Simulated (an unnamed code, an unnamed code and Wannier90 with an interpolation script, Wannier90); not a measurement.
## Settings in Wannier-interpolated G0W0: TiZnBi2O6 (P4mm)

Aim: vary the Wannier model and the GW settings for TiZnBi2O6 (P4mm) and see what the interpolated bands lose.

Program: Wannier90 4.0.3. Level of theory: maximally localised Wannier functions from the overlaps of LDA states (plane waves, PAW). Results are calculated unless marked as measured.

## Step 1: The starting structure

Symmetry: P4mm, No. 99, tetragonal system. Conventional cell: a = 5.301 Å, b = 5.301 Å, c = 4.995 Å, α = 90.00°, β = 90.00°, γ = 90.00°. Nearest to Ti lie 5 O at 1.79 to 1.95 Å. Zn has 5 O at 1.91 to 2.12 Å nearest. Nearest to Bi lie 6 O at 2.32 to 2.78 Å. Nearest to O lie 1 Ti at 1.95 Å and 1 Zn at 2.12 Å and 2 Bi at 2.32 Å. Nearest to O lie 1 Zn at 1.91 Å and 4 Bi at 2.78 Å. O has 1 Ti at 1.79 Å nearest. Farther neighbours and most contacts between anions are not listed.

Coordinates:

```cif
data_structure
_symmetry_space_group_name_H-M 'P4mm'
_symmetry_Int_Tables_number 99
_cell_length_a 5.3008
_cell_length_b 5.3008
_cell_length_c 4.9954
_cell_angle_alpha 90.000
_cell_angle_beta 90.000
_cell_angle_gamma 90.000
_cell_volume 140.36
loop_
_atom_site_label
_atom_site_type_symbol
_atom_site_symmetry_multiplicity
_atom_site_Wyckoff_symbol
_atom_site_fract_x
_atom_site_fract_y
_atom_site_fract_z
_atom_site_occupancy
Ti1 Ti 1 b 0.50000 0.50000 0.41407 1
Zn1 Zn 1 a 0.00000 0.00000 0.44709 1
Bi1 Bi 2 c 0.00000 0.50000 0.99985 1
O1 O 4 d 0.25715 0.25715 0.27283 1
O2 O 1 a 0.00000 0.00000 0.82920 1
O3 O 1 b 0.50000 0.50000 0.77162 1
```

The cell and positions are those that the Materials Project relaxed with its own functionals (PBE, PBE+U or r2SCAN), kept fixed. Spin-orbit coupling is left out unless a step names it.

## Step 2: Wannier model on 8×8×8, by Wannier90

w.win

```
num_iter = 1200
conv_tol = 1.0e-8
conv_window = 5
dis_num_iter = 4000
dis_conv_tol = 1.0e-8
dis_mix_ratio = 0.7
write_hr = true
use_ws_distance = false
num_print_cycles = 50
! dft wannier90 interface
! projections by site (counted from 0) and shell: 2 6P, 3 6P, 4 2P, 5 2P, 6 2P, 7 2P, 8 2P, 9 2P, 0 3D, 1 3D
! states of the run's bands (counted from 1): 1-57
num_bands = 57
num_wann  = 34
dis_win_min = 2.72
dis_win_max = 16.12
dis_froz_min = 2.72
dis_froz_max = 13.12
guiding_centres = true

begin unit_cell_cart
Ang
                 5.300761                      0.0                      0.0
                      0.0                 5.300761                      0.0
                      0.0                      0.0                 4.995445
end unit_cell_cart

begin atoms_frac
Ti                       0.5                      0.5                 0.414067
Zn                       0.0                      0.0                 0.447087
Bi                       0.0                      0.5                 0.999853
Bi                       0.5                      0.0                 0.999853
O                   0.257147                 0.257147                  0.27283
O                   0.257147                 0.742853                  0.27283
O                        0.0                      0.0                 0.829198
O                        0.5                      0.5                 0.771623
O                   0.742853                 0.742853                  0.27283
O                   0.742853                 0.257147                  0.27283
end atoms_frac

mp_grid = 8 8 8

[... the mesh's points ...]
```

The run is started by

```bash
$ OMP_NUM_THREADS=1 mpirun -n 8 wannier90.x w > wannier90.x.log
```

The log of the run:

```text
TEM
                                    ------

                              Lattice Vectors (Ang)
                    a_1     5.300761   0.000000   0.000000
                    a_2     0.000000   5.300761   0.000000
                    a_3     0.000000   0.000000   4.995445

                   Unit Cell Volume:     140.36235  (Ang^3)

                        Reciprocal-Space Vectors (Ang^-1)
                    b_1     1.185336   0.000000   0.000000
                    b_2     0.000000   1.185336   0.000000
                    b_3     0.000000   0.000000   1.257783

 *----------------------------------------------------------------------------*
 |   Site       Fractional Coordinate          Cartesian Coordinate (Ang)     |
 +----------------------------------------------------------------------------+
 | ti   1   0.50000   0.50000   0.41407   |    2.65038   2.65038   2.06845    |
 | zn   1   0.00000   0.00000   0.44709   |    0.00000   0.00000   2.23340    |
 | bi   1   0.00000   0.50000   0.99985   |    0.00000   2.65038   4.99471    |
 | bi   2   0.50000   0.00000   0.99985   |    2.65038   0.00000   4.99471    |
 | o    1   0.25715   0.25715   0.27283   |    1.36307   1.36307   1.36291    |
 | o    2   0.25715   0.74285   0.27283   |    1.36307   3.93769   1.36291    |
 | o    3   0.00000   0.00000   0.82920   |    0.00000   0.00000   4.14221    |
 | o    4   0.50000   0.50000   0.77162   |    2.65038   2.65038   3.85460    |
 | o    5   0.74285   0.74285   0.27283   |    3.93769   3.93769   1.36291    |
 | o    6   0.74285   0.25715   0.27283   |    3.93769   1.36307   1.36291    |
 *----------------------------------------------------------------------------*
                                ------------
                                K-POINT GRID
                                ------------

             Grid size =  8 x  8 x  8      Total points =  512

 *---------------------------------- MAIN ------------------------------------*
 |  Number of Wannier Functions               :                34             |
 |  Number of Objective Wannier Functions     :                34             |
 |  Number of input Bloch states              :                57             |
 |  Output verbosity (1=low, 5=high)          :                 1             |
 |  Timing Level (1=low, 5=high)              :                 1             |
 |  Optimisation (0=memory, 3=speed)          :                 3             |
 |  Length Unit                               :               Ang             |
 |  Post-processing setup (write *.nnkp)      :                 F             |
 |  Using Gamma-only branch of algorithms     :                 F             |
 *----------------------------------------------------------------------------*
 *------------------------------- WANNIERISE ---------------------------------*
[...]
Sum of centres and spreads ( 60.958751, 60.958752, 89.517654 )    42.73149470

   1050    -0.144E-05     0.0011394850       42.7314947027      87.67  <-- CONV
        O_D=      0.0151006 O_OD=      2.1982096 O_TOT=     42.7314947 <-- SPRD
 Delta: O_D=  0.1490652E-06 O_OD= -0.1586319E-05 O_TOT= -0.1437254E-05 <-- DLTA
 ------------------------------------------------------------------------------
 Cycle:   1100
[...]
Sum of centres and spreads ( 60.958751, 60.958752, 89.517659 )    42.73140449

   1100    -0.142E-05     0.0011618849       42.7314044892      91.48  <-- CONV
        O_D=      0.0151020 O_OD=      2.1981179 O_TOT=     42.7314045 <-- SPRD
 Delta: O_D= -0.5445985E-07 O_OD= -0.1364736E-05 O_TOT= -0.1419196E-05 <-- DLTA
 ------------------------------------------------------------------------------
 Cycle:   1150
[...]
Sum of centres and spreads ( 60.958751, 60.958752, 89.517669 )    42.73130946

   1150    -0.217E-05     0.0013780051       42.7313094636      95.29  <-- CONV
        O_D=      0.0151035 O_OD=      2.1980214 O_TOT=     42.7313095 <-- SPRD
 Delta: O_D= -0.2912837E-07 O_OD= -0.2139492E-05 O_TOT= -0.2168621E-05 <-- DLTA
 ------------------------------------------------------------------------------
 Cycle:   1200
[...]
Sum of centres and spreads ( 60.958751, 60.958752, 89.517677 )    42.73121067

   1200    -0.236E-05     0.0015964066       42.7312106712      99.11  <-- CONV
        O_D=      0.0151052 O_OD=      2.1979209 O_TOT=     42.7312107 <-- SPRD
 Delta: O_D=  0.6473860E-07 O_OD= -0.2427232E-05 O_TOT= -0.2362494E-05 <-- DLTA
 ------------------------------------------------------------------------------
 Final State
[...]
WF centre and spread   33  (  0.000000, -0.000000,  2.229478 )     0.33988071
  WF centre and spread   34  (  0.000000, -0.000000,  2.230211 )     0.32003128
  Sum of centres and spreads ( 60.958751, 60.958752, 89.517677 )    42.73121067

         Spreads (Ang^2)       Omega I      =    40.518184530
        ================       Omega D      =     0.015105206
                               Omega OD     =     2.197920935
    Final Spread (Ang^2)       Omega Total  =    42.731210671
 ------------------------------------------------------------------------------

 Writing checkpoint file w.chk... done

 *---------------------------------------------------------------------------*
 |                               PLOTTING                                    |
 *---------------------------------------------------------------------------*

 *===========================================================================*
 |                             TIMING INFORMATION                            |
 *===========================================================================*
 |    Tag                                                Ncalls      Time (s)|
 |---------------------------------------------------------------------------|
 |kmesh: get                                        :         1         0.113|
 |overlap: read                                     :         1         5.813|
 |dis: main                                         :         1         7.282|
 |wann: main                                        :         1        92.224|
 |plot: main                                        :         1         1.167|
 *---------------------------------------------------------------------------*
 All done: wannier90 exiting
```

Run time: 1.8 min. Hardware: 8 MPI ranks of Arm Neoverse V2, shared host.

The loop ended before it converged.

## Step 3: Wannier model on 8×8×8, by Wannier90

w.win, as its differences from that of step 2:

```diff
@@ -15,5 +15,5 @@
 dis_win_min = 2.72
-dis_win_max = 16.12
+dis_win_max = 16.42
 dis_froz_min = 2.72
-dis_froz_max = 13.12
+dis_froz_max = 13.42
 guiding_centres = true
```

The log of the run:

```text
[banner, memory and clock lines left out]
TEM
                                    ------

                              Lattice Vectors (Ang)
                    a_1     5.300761   0.000000   0.000000
                    a_2     0.000000   5.300761   0.000000
                    a_3     0.000000   0.000000   4.995445

                   Unit Cell Volume:     140.36235  (Ang^3)

                        Reciprocal-Space Vectors (Ang^-1)
                    b_1     1.185336   0.000000   0.000000
                    b_2     0.000000   1.185336   0.000000
                    b_3     0.000000   0.000000   1.257783

 *----------------------------------------------------------------------------*
 |   Site       Fractional Coordinate          Cartesian Coordinate (Ang)     |
 +----------------------------------------------------------------------------+
 | ti   1   0.50000   0.50000   0.41407   |    2.65038   2.65038   2.06845    |
 | zn   1   0.00000   0.00000   0.44709   |    0.00000   0.00000   2.23340    |
 | bi   1   0.00000   0.50000   0.99985   |    0.00000   2.65038   4.99471    |
 | bi   2   0.50000   0.00000   0.99985   |    2.65038   0.00000   4.99471    |
 | o    1   0.25715   0.25715   0.27283   |    1.36307   1.36307   1.36291    |
 | o    2   0.25715   0.74285   0.27283   |    1.36307   3.93769   1.36291    |
 | o    3   0.00000   0.00000   0.82920   |    0.00000   0.00000   4.14221    |
 | o    4   0.50000   0.50000   0.77162   |    2.65038   2.65038   3.85460    |
 | o    5   0.74285   0.74285   0.27283   |    3.93769   3.93769   1.36291    |
 | o    6   0.74285   0.25715   0.27283   |    3.93769   1.36307   1.36291    |
 *----------------------------------------------------------------------------*
                                ------------
[...]
Delta: O_D= -0.7097281E-07 O_OD= -0.1892566E-05 O_TOT= -0.1963538E-05 <-- DLTA
 Cycle:   1200
[...]
Sum of centres and spreads ( 60.958751, 60.958751, 89.512688 )    42.96871484

   1200    -0.243E-05     0.0015109008       42.9687148408     101.31  <-- CONV
        O_D=      0.0155087 O_OD=      2.2424368 O_TOT=     42.9687148 <-- SPRD
 Delta: O_D=  0.1820085E-06 O_OD= -0.2615417E-05 O_TOT= -0.2433408E-05 <-- DLTA
 Final State
[...]
WF centre and spread   33  (  0.000000, -0.000000,  2.229475 )     0.33988288
  WF centre and spread   34  (  0.000000, -0.000000,  2.230210 )     0.32002584
  Sum of centres and spreads ( 60.958751, 60.958751, 89.512688 )    42.96871484

         Spreads (Ang^2)       Omega I      =    40.710769326
        ================       Omega D      =     0.015508682
                               Omega OD     =     2.242436833
    Final Spread (Ang^2)       Omega Total  =    42.968714841

 Writing checkpoint file w.chk... done

 *---------------------------------------------------------------------------*
 |                               PLOTTING                                    |
 *---------------------------------------------------------------------------*

 *===========================================================================*
 |                             TIMING INFORMATION                            |
 *===========================================================================*
 |    Tag                                                Ncalls      Time (s)|
 |---------------------------------------------------------------------------|
 |kmesh: get                                        :         1         0.112|
 |overlap: read                                     :         1         5.816|
 |dis: main                                         :         1         6.859|
 |wann: main                                        :         1        94.798|
 |plot: main                                        :         1         1.176|
 *---------------------------------------------------------------------------*
 All done: wannier90 exiting
```

Elapsed: 1.9 min, on 8 MPI ranks.

Frozen up to 4.83 eV; above it the model need not follow the bands. The electronic bands at the labelled points (eV, zero at the valence-band top; v1 is the highest filled band, c1 the lowest empty one):

```csv
point,v4,v3,v2,v1,c1,c2,c3,c4
Γ,-1.05,-1.05,-0.88,-0.86,1.88,2.88,3.67,3.67
halfway,-1.10,-1.08,-0.92,-0.65,2.05,3.28,3.49,3.84
X,-1.10,-1.05,-0.72,-0.28,2.16,3.14,3.54,3.71
halfway,-1.48,-0.91,-0.57,-0.16,2.49,2.81,3.21,3.63
M,-1.50,-0.94,0.00,0.00,2.23,2.70,2.79,3.79
halfway,-1.56,-1.01,-0.70,-0.62,2.35,3.18,3.50,3.76
Γ,-1.05,-1.05,-0.88,-0.86,1.88,2.88,3.67,3.67
halfway,-0.99,-0.90,-0.88,-0.87,2.17,2.23,3.48,3.48
Z,-0.90,-0.88,-0.87,-0.85,1.53,2.53,3.32,3.32
halfway,-1.01,-1.00,-0.74,-0.59,2.19,2.64,3.21,3.34
R,-0.98,-0.95,-0.75,-0.36,2.44,3.12,3.22,3.36
halfway,-1.24,-1.01,-0.48,-0.22,2.53,3.32,3.43,3.54
A,-1.60,-0.97,-0.10,-0.10,2.50,3.31,3.46,3.65
halfway,-1.20,-0.99,-0.68,-0.40,2.56,2.89,3.21,3.40
Z,-0.90,-0.88,-0.87,-0.85,1.53,2.53,3.32,3.32
jump to X,-1.10,-1.05,-0.72,-0.28,2.16,3.14,3.54,3.71
halfway,-1.06,-0.89,-0.77,-0.32,2.19,3.29,3.56,3.57
R,-0.98,-0.95,-0.75,-0.36,2.44,3.12,3.22,3.36
jump to M,-1.50,-0.94,0.00,0.00,2.23,2.70,2.79,3.79
halfway,-1.54,-0.99,-0.05,-0.05,2.64,2.74,3.00,3.73
A,-1.60,-0.97,-0.10,-0.10,2.50,3.31,3.46,3.65
```

The same for Kohn-Sham, solved directly:

```csv
point,v4,v3,v2,v1,c1,c2,c3,c4
Γ,-1.05,-1.05,-0.88,-0.86,1.88,2.88,3.67,3.67
X,-1.10,-1.05,-0.72,-0.28,2.16,3.14,3.54,3.71
M,-1.50,-0.94,0.00,0.00,2.23,2.70,2.79,3.79
Γ,-1.05,-1.05,-0.88,-0.86,1.88,2.88,3.67,3.67
Z,-0.90,-0.88,-0.87,-0.85,1.53,2.53,3.32,3.32
R,-0.98,-0.95,-0.75,-0.36,2.44,3.12,3.22,3.36
A,-1.60,-0.97,-0.10,-0.10,2.50,3.31,3.46,3.65
Z,-0.90,-0.88,-0.87,-0.85,1.53,2.53,3.32,3.32
X,-1.10,-1.05,-0.72,-0.28,2.16,3.14,3.54,3.71
R,-0.98,-0.95,-0.75,-0.36,2.44,3.12,3.22,3.36
M,-1.50,-0.94,0.00,0.00,2.23,2.70,2.79,3.79
A,-1.60,-0.97,-0.10,-0.10,2.50,3.31,3.46,3.65
```

The loop ended before it converged.

## Step 4: Wannier model on 8×8×8, by Wannier90

w.win, as its differences from that of step 3:

```diff
@@ -10,10 +10,10 @@
 ! dft wannier90 interface
-! projections by site (counted from 0) and shell: 2 6P, 3 6P, 4 2P, 5 2P, 6 2P, 7 2P, 8 2P, 9 2P, 0 3D, 1 3D
+! projections by site (counted from 0) and shell: 2 6S, 3 6S, 2 6P, 3 6P, 4 2P, 5 2P, 6 2P, 7 2P, 8 2P, 9 2P, 0 3D, 1 3D
 ! states of the run's bands (counted from 1): 1-57
 num_bands = 57
-num_wann  = 34
-dis_win_min = 2.72
-dis_win_max = 16.42
-dis_froz_min = 2.72
-dis_froz_max = 13.42
+num_wann  = 36
+dis_win_min = -2.01
+dis_win_max = 16.12
+dis_froz_min = -2.01
+dis_froz_max = 13.12
 guiding_centres = true
```

The log of the run:

```text
[banner, memory and clock lines left out]
TEM
                                    ------

                              Lattice Vectors (Ang)
                    a_1     5.300761   0.000000   0.000000
                    a_2     0.000000   5.300761   0.000000
                    a_3     0.000000   0.000000   4.995445

                   Unit Cell Volume:     140.36235  (Ang^3)

                        Reciprocal-Space Vectors (Ang^-1)
                    b_1     1.185336   0.000000   0.000000
                    b_2     0.000000   1.185336   0.000000
                    b_3     0.000000   0.000000   1.257783

 *----------------------------------------------------------------------------*
 |   Site       Fractional Coordinate          Cartesian Coordinate (Ang)     |
 +----------------------------------------------------------------------------+
 | ti   1   0.50000   0.50000   0.41407   |    2.65038   2.65038   2.06845    |
 | zn   1   0.00000   0.00000   0.44709   |    0.00000   0.00000   2.23340    |
 | bi   1   0.00000   0.50000   0.99985   |    0.00000   2.65038   4.99471    |
 | bi   2   0.50000   0.00000   0.99985   |    2.65038   0.00000   4.99471    |
 | o    1   0.25715   0.25715   0.27283   |    1.36307   1.36307   1.36291    |
 | o    2   0.25715   0.74285   0.27283   |    1.36307   3.93769   1.36291    |
 | o    3   0.00000   0.00000   0.82920   |    0.00000   0.00000   4.14221    |
 | o    4   0.50000   0.50000   0.77162   |    2.65038   2.65038   3.85460    |
 | o    5   0.74285   0.74285   0.27283   |    3.93769   3.93769   1.36291    |
 | o    6   0.74285   0.25715   0.27283   |    3.93769   1.36307   1.36291    |
 *----------------------------------------------------------------------------*
                                ------------
[...]
Delta: O_D=  0.2181662E-04 O_OD= -0.6642296E-03 O_TOT= -0.6424130E-03 <-- DLTA
 Cycle:   1200
[...]
Sum of centres and spreads ( 63.612301, 63.610070,100.011989 )    40.96234387

   1200    -0.471E-03     0.0182218121       40.9623438662     112.92  <-- CONV
        O_D=      0.0147901 O_OD=      4.0433904 O_TOT=     40.9623439 <-- SPRD
 Delta: O_D=  0.2263572E-04 O_OD= -0.4931661E-03 O_TOT= -0.4705303E-03 <-- DLTA
 Final State
[...]
WF centre and spread   35  ( -0.000016, -0.000012,  2.232778 )     0.31831192
  WF centre and spread   36  (  0.000021,  0.000017,  2.230205 )     0.31935188
  Sum of centres and spreads ( 63.612301, 63.610070,100.011989 )    40.96234387

         Spreads (Ang^2)       Omega I      =    36.904163311
        ================       Omega D      =     0.014790128
                               Omega OD     =     4.043390428
    Final Spread (Ang^2)       Omega Total  =    40.962343866

 Writing checkpoint file w.chk... done

 *---------------------------------------------------------------------------*
 |                               PLOTTING                                    |
 *---------------------------------------------------------------------------*

 *===========================================================================*
 |                             TIMING INFORMATION                            |
 *===========================================================================*
 |    Tag                                                Ncalls      Time (s)|
 |---------------------------------------------------------------------------|
 |kmesh: get                                        :         1         0.113|
 |overlap: read                                     :         1         5.843|
 |dis: main                                         :         1         8.051|
 |wann: main                                        :         1       105.254|
 |plot: main                                        :         1         1.307|
 *---------------------------------------------------------------------------*
 All done: wannier90 exiting
```

Run time: 2.1 min. Hardware: 8 MPI ranks.

Frozen up to 4.53 eV; above it the model need not follow the bands. The electronic bands at the labelled points (eV, zero at the valence-band top; v1 is the highest filled band, c1 the lowest empty one):

(Unchanged from step 3.)

The same for Kohn-Sham, solved directly:

(Unchanged from step 3.)

The loop ended before it converged.

(Part 1 of 3 ends here.)

[Paths, hosts, dates, memory and timing lines, banners, echoed tables and standing remarks are left out of the program output.]

[Logs are printed without paths, hosts, clocks, repeated set-up lines and the standing remarks that a program may print on its own settings, such as how far it seeks lower states.]

[Runs of the session that timed out or met a known fault of the program may be left out.]

[Hosts, paths, dates, database ids (printed as entryN), source tags and the programs' standing remarks are cut or masked in the printed files.]
